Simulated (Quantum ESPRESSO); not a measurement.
## Collinear magnetic orders of MnS2 with Quantum ESPRESSO

Aim: find out which collinear order of MnS2 costs least.

Program: Quantum ESPRESSO 7.5. Level of theory: PBE; plane waves with GBRV 1.5 PBE potentials, no spin-orbit coupling. Results are calculated unless marked as measured.

## Step 1: Set-up

The structure is orthorhombic, space group Pnnm (No. 58). Conventional cell: a = 4.682 Å, b = 5.553 Å, c = 3.258 Å, α = 90.00°, β = 90.00°, γ = 90.00°. Nearest to Mn lie 6 S at 2.25 to 2.28 Å. S has 3 Mn at 2.25 to 2.28 Å and 1 S at 2.36 Å nearest. Farther neighbours and most contacts between anions are not listed.

Coordinates:

```cif
data_structure
_symmetry_space_group_name_H-M 'Pnnm'
_symmetry_Int_Tables_number 58
_cell_length_a 4.6816
_cell_length_b 5.5529
_cell_length_c 3.2580
_cell_angle_alpha 90.000
_cell_angle_beta 90.000
_cell_angle_gamma 90.000
_cell_volume 84.70
loop_
_atom_site_label
_atom_site_type_symbol
_atom_site_symmetry_multiplicity
_atom_site_Wyckoff_symbol
_atom_site_fract_x
_atom_site_fract_y
_atom_site_fract_z
_atom_site_occupancy
Mn1 Mn 2 a 0.50000 0.50000 0.50000 1
S1 S 4 g 0.69814 0.13162 0.50000 1
```

The cell comes from Materials Project 2023-11-01, a database of computed structures, and need not be the stable phase.

## Step 2: Run 1 (ferro ++)

The signs are those of the starting moments on the seeded atoms, the atoms that are given a moment.

ASE passes magmoms on as starting_magnetization. pw.x reads values of 1 or more as Bohr magnetons; where all are smaller, it reads them as fractions of the valence charge.

File pw.py:

```python
from ase import Atoms
from ase.calculators.espresso import Espresso, EspressoProfile

atoms = Atoms(['Mn', 'Mn', 'S', 'S', 'S', 'S'],
    cell=[[4.681573, 0.0, 0.0],
         [0.0, 5.552881, 0.0],
         [0.0, 0.0, 3.258033]],
    scaled_positions=[[0.5, 0.5, 0.5],
         [0.0, 0.0, 0.0],
         [0.698138, 0.131618, 0.5],
         [0.301862, 0.868382, 0.5],
         [0.198138, 0.368382, 0.0],
         [0.801862, 0.631618, 0.0]],
    pbc=True,
    magmoms=[4.5, 4.5, 0.0, 0.0, 0.0, 0.0])
input_data = {
    'control': {'calculation': 'scf', 'prefix': 'pwscf', 'outdir': './tmp', 'disk_io': 'nowf'},
    'system': {'ecutwfc': 40.0, 'ecutrho': 280.0, 'nbnd': 42, 'occupations': 'smearing', 'smearing': 'fd', 'degauss': 0.00734986, 'nspin': 2},
    'electrons': {'conv_thr': 6e-07, 'electron_maxstep': 150, 'mixing_beta': 0.3},
}
atoms.calc = Espresso(
    profile=EspressoProfile(command='mpirun -n 2 pw.x -nk 2', pseudo_dir='pseudo'),
    pseudopotentials={'S': 's_pbe_v1.4.uspp.F.UPF', 'Mn': 'mn_pbe_v1.5.uspp.F.UPF'},
    input_data=input_data,
    kpts=(6, 6, 6),
    koffset=(0, 0, 0))
atoms.get_potential_energy()
energy = atoms.calc.results['free_energy']
print(f'free energy: {energy:.6f} eV')
print('site moments (muB):', atoms.get_magnetic_moments().round(3))
```

File espresso.pwi:

```
&CONTROL
   calculation      = 'scf'
   outdir           = './tmp'
   prefix           = 'pwscf'
   disk_io          = 'nowf'
   pseudo_dir       = 'pseudo'
/
&SYSTEM
   nbnd             = 42
   ecutwfc          = 40.0
   ecutrho          = 280.0
   occupations      = 'smearing'
   degauss          = 0.00734986
   smearing         = 'fd'
   nspin            = 2
   starting_magnetization(1) = 4.5
   starting_magnetization(2) = 0.0
   ntyp             = 2
   nat              = 6
   ibrav            = 0
/
&ELECTRONS
   electron_maxstep = 150
   conv_thr         = 6e-07
   mixing_beta      = 0.3
/
&IONS
/
&CELL
/
&FCP
/
&RISM
/
ATOMIC_SPECIES
Mn  54.938044 mn_pbe_v1.5.uspp.F.UPF
S  32.06 s_pbe_v1.4.uspp.F.UPF

K_POINTS automatic
6 6 6  0 0 0

CELL_PARAMETERS angstrom
4.68157300000000 0.00000000000000 0.00000000000000
0.00000000000000 5.55288100000000 0.00000000000000
0.00000000000000 0.00000000000000 3.25803300000000

ATOMIC_POSITIONS angstrom
Mn  2.3407865000 2.7764405000 1.6290165000  
Mn  0.0000000000 0.0000000000 0.0000000000  
S  3.2683840111 0.7308590915 1.6290165000  
S  1.4131889889 4.8220219085 1.6290165000  
S  0.9275975111 2.0455814085 0.0000000000  
S  3.7539754889 3.5072995915 0.0000000000
```

The run is started by

```console
$ OMP_NUM_THREADS=1 python3 pw.py > pw.log
```

The program printed:

```text
free energy: -7061.996362 eV
site moments (muB): [ 0.994  0.994 -0.038 -0.038 -0.038 -0.038]

--- espresso.pwo ---
Program PWSCF v.7.5 starts

Warning: card &CELL ignored
Warning: card &FCP ignored
Warning: card &RISM ignored

     Message from routine setup:
     using ibrav=0 with symmetry is DISCOURAGED, use correct ibrav instead

     K-points division:     npool     =       2
     Subspace diagonalization in iterative solution of the eigenvalue problem:

     G-vector sticks info
     --------------------
     sticks:   dense  smooth     PW     G-vecs:    dense   smooth      PW
     Sum        2073    1181    361                45233    19593    3309

     Using Slab Decomposition

     bravais-lattice index     =            0
     lattice parameter (alat)  =       8.8469  a.u.
     unit-cell volume          =     571.5606 (a.u.)^3
     number of atoms/cell      =            6
     number of atomic types    =            2
     number of electrons       =        54.00
     number of Kohn-Sham states=           42
     kinetic-energy cutoff     =      40.0000  Ry
     charge density cutoff     =     280.0000  Ry
     scf convergence threshold =      6.0E-07
     mixing beta               =       0.3000
     number of iterations used =            8  plain     mixing
     Exchange-correlation=  SLA  PW   PBX  PBC
                           (   1   4   3   4   0   0   0)

     celldm(1)=   8.846891  celldm(2)=   0.000000  celldm(3)=   0.000000
     celldm(4)=   0.000000  celldm(5)=   0.000000  celldm(6)=   0.000000

     crystal axes: (cart. coord. in units of alat)
               a(1) = (   1.000000   0.000000   0.000000 )
               a(2) = (   0.000000   1.186114   0.000000 )
               a(3) = (   0.000000   0.000000   0.695927 )

     reciprocal axes: (cart. coord. in units 2 pi/alat)
               b(1) = (  1.000000  0.000000  0.000000 )
               b(2) = (  0.000000  0.843089  0.000000 )
               b(3) = (  0.000000  0.000000  1.436932 )

     PseudoPot. # 1 for Mn read from file:
     mn_pbe_v1.5.uspp.F.UPF
     Pseudo is Ultrasoft + core correction, Zval = 15.0
     Generated by new atomic code, or converted to UPF format
     Using radial grid of  859 points,  6 beta functions with:
                l(1) =   0
                l(2) =   0
                l(3) =   1
                l(4) =   1
                l(5) =   2
                l(6) =   2
     Q(r) pseudized with  8 coefficients,  rinner =    0.950   0.950   0.950
                                                       0.950   0.950

     PseudoPot. # 2 for S  read from file:
     s_pbe_v1.4.uspp.F.UPF
     Pseudo is Ultrasoft + core correction, Zval =  6.0
     Generated by new atomic code, or converted to UPF format
     Using radial grid of  907 points,  6 beta functions with:
                l(1) =   0
                l(2) =   0
                l(3) =   1
                l(4) =   1
                l(5) =   2
                l(6) =   2
     Q(r) pseudized with  8 coefficients,  rinner =    1.300   1.300   1.300
                                                       1.300   1.300

     atomic species   valence    mass     pseudopotential
     Mn               15.00    54.93804     Mn( 1.00)
     S                 6.00    32.06000     S ( 1.00)

     Starting magnetic structure
     atomic species   magnetization
     Mn              0.300
     S               0.000

      8 Sym. Ops., with inversion, found ( 4 have fractional translation)

   Cartesian axes

     site n.     atom                  positions (alat units)
         1        Mn     tau(   1) = (   0.5000000   0.5930572   0.3479635  )
         2        Mn     tau(   2) = (   0.0000000   0.0000000   0.0000000  )
         3        S      tau(   3) = (   0.6981380   0.1561140   0.3479635  )
         4        S      tau(   4) = (   0.3018620   1.0300004   0.3479635  )
         5        S      tau(   5) = (   0.1981380   0.4369432   0.0000000  )
         6        S      tau(   6) = (   0.8018620   0.7491712   0.0000000  )

     number of k points=    64  Fermi-Dirac smearing, width (Ry)=  0.0073
                       cart. coord. in units 2pi/alat
        k(    1) = (   0.0000000   0.0000000   0.0000000), wk =   0.0046296
        k(    2) = (   0.0000000   0.0000000   0.2394887), wk =   0.0092593
        k(    3) = (   0.0000000   0.0000000   0.4789774), wk =   0.0092593
        k(    4) = (   0.0000000   0.0000000  -0.7184662), wk =   0.0046296
        k(    5) = (   0.0000000   0.1405148   0.0000000), wk =   0.0092593
        [... 59 further k-points ...]

     Dense  grid:    45233 G-vectors     FFT dimensions: (  48,  60,  36)

     Smooth grid:    19593 G-vectors     FFT dimensions: (  36,  48,  30)

     Check: negative core charge=   -0.000030
     Generating pointlists ...
     new r_m :   0.1979 (alat units)  1.7508 (a.u.) for type    1
     new r_m :   0.1979 (alat units)  1.7508 (a.u.) for type    2

     Initial potential from superposition of free atoms

     starting charge      52.9997, renormalised to      54.0000
     Starting wfcs are   42 randomized atomic wfcs

     Self-consistent Calculation

     iteration #  1     ecut=    40.00 Ry     beta= 0.30
     Davidson diagonalization with overlap
     ethr =  1.00E-02,  avg # of iterations =  6.1

     total energy              =    -518.14116041 Ry
     estimated scf accuracy    <       2.43352827 Ry

     total magnetization       =     5.20 Bohr mag/cell
     absolute magnetization    =     6.07 Bohr mag/cell

     iteration #  2     ecut=    40.00 Ry     beta= 0.30
     Davidson diagonalization with overlap
     ethr =  4.51E-03,  avg # of iterations =  2.3

     total energy              =    -518.41798309 Ry
     estimated scf accuracy    <       5.31474849 Ry

     total magnetization       =     2.81 Bohr mag/cell
     absolute magnetization    =     4.28 Bohr mag/cell

     iteration #  3     ecut=    40.00 Ry     beta= 0.30
     Davidson diagonalization with overlap
     ethr =  4.51E-03,  avg # of iterations =  1.2

     total energy              =    -518.95820121 Ry
     estimated scf accuracy    <       0.12413657 Ry

     total magnetization       =     4.25 Bohr mag/cell
     absolute magnetization    =     5.86 Bohr mag/cell

     [... further iterations left out ...]

     iteration # 11     ecut=    40.00 Ry     beta= 0.30
     Davidson diagonalization with overlap
     ethr =  1.55E-07,  avg # of iterations =  2.1

     total energy              =    -519.04719630 Ry
     estimated scf accuracy    <       0.00000329 Ry

     total magnetization       =     1.93 Bohr mag/cell
     absolute magnetization    =     2.51 Bohr mag/cell

     iteration # 12     ecut=    40.00 Ry     beta= 0.30
     Davidson diagonalization with overlap
     ethr =  6.09E-09,  avg # of iterations =  4.0

     total energy              =    -519.04720011 Ry
     estimated scf accuracy    <       0.00000110 Ry

     total magnetization       =     1.93 Bohr mag/cell
     absolute magnetization    =     2.50 Bohr mag/cell

     iteration # 13     ecut=    40.00 Ry     beta= 0.30
     Davidson diagonalization with overlap
     ethr =  2.05E-09,  avg # of iterations =  2.6

     total energy              =    -519.04720310 Ry
     estimated scf accuracy    <       0.00000145 Ry

     total magnetization       =     1.93 Bohr mag/cell
     absolute magnetization    =     2.49 Bohr mag/cell

     iteration # 14     ecut=    40.00 Ry     beta= 0.30
     Davidson diagonalization with overlap
     ethr =  2.05E-09,  avg # of iterations =  2.1

     Magnetic moment per site  (integrated on atomic sphere of radius R)
     atom   1 (R=0.198)  charge= 12.8330  magn=  0.9939
     atom   2 (R=0.198)  charge= 12.8330  magn=  0.9939
     atom   3 (R=0.198)  charge=  3.6558  magn= -0.0376
     atom   4 (R=0.198)  charge=  3.6558  magn= -0.0376
     atom   5 (R=0.198)  charge=  3.6558  magn= -0.0376
     atom   6 (R=0.198)  charge=  3.6558  magn= -0.0376

     End of self-consistent calculation

     Number of k-points >= 100: set verbosity='high' to print the bands.

     the Fermi energy is    12.1614 ev

!    total energy              =    -519.04720446 Ry
     estimated scf accuracy    <       0.00000004 Ry
     smearing contrib. (-TS)   =      -0.00537395 Ry
     internal energy E=F+TS    =    -519.04183051 Ry

     The total energy is F=E-TS. E is the sum of the following terms:
     one-electron contribution =    -260.62511696 Ry
     hartree contribution      =     157.22030555 Ry
     xc contribution           =     -87.11317373 Ry
     ewald contribution        =    -328.52384537 Ry

     total magnetization       =     1.93 Bohr mag/cell
     absolute magnetization    =     2.49 Bohr mag/cell

     convergence has been achieved in  14 iterations

=------------------------------------------------------------------------------=
   JOB DONE.
=------------------------------------------------------------------------------=
```

Run time: 2 min. Hardware: 2 MPI ranks of INTEL XEON PLATINUM 8581C at 2.10GHz (Emerald Rapids), shared host; peak memory 0.58 GiB.

Spin moment in the atom's sphere by atom:

| atom | spin moment in the atom's sphere (μB) |
| --- | --- |
| Mn1 | 0.994 |
| Mn2 | 0.994 |
| S3 | -0.038 |
| S4 | -0.038 |
| S5 | -0.038 |
| S6 | -0.038 |

Read from the output:

```yaml
smearing_term_ts: 0.07312 eV
magnetization: 1.927 μB
absolute_magnetization: 2.493 μB
final_state: ferromagnetic
```

[end of part 1 of 2]

[Logs and program files are shortened in this print: banners, set-up blocks, solver, clock and traceback lines can be left out without a mark of their own.]

[Logs are printed without paths, hosts, clocks, repeated set-up lines and the standing remarks that a program may print on its own settings, such as how far it seeks lower states.]

[Hosts, paths, dates, database ids (printed as entryN), source tags and the programs' standing remarks are cut or masked in the printed files.]

[Where a cell is said to come from a database of computed structures, the database is the Materials Project.]
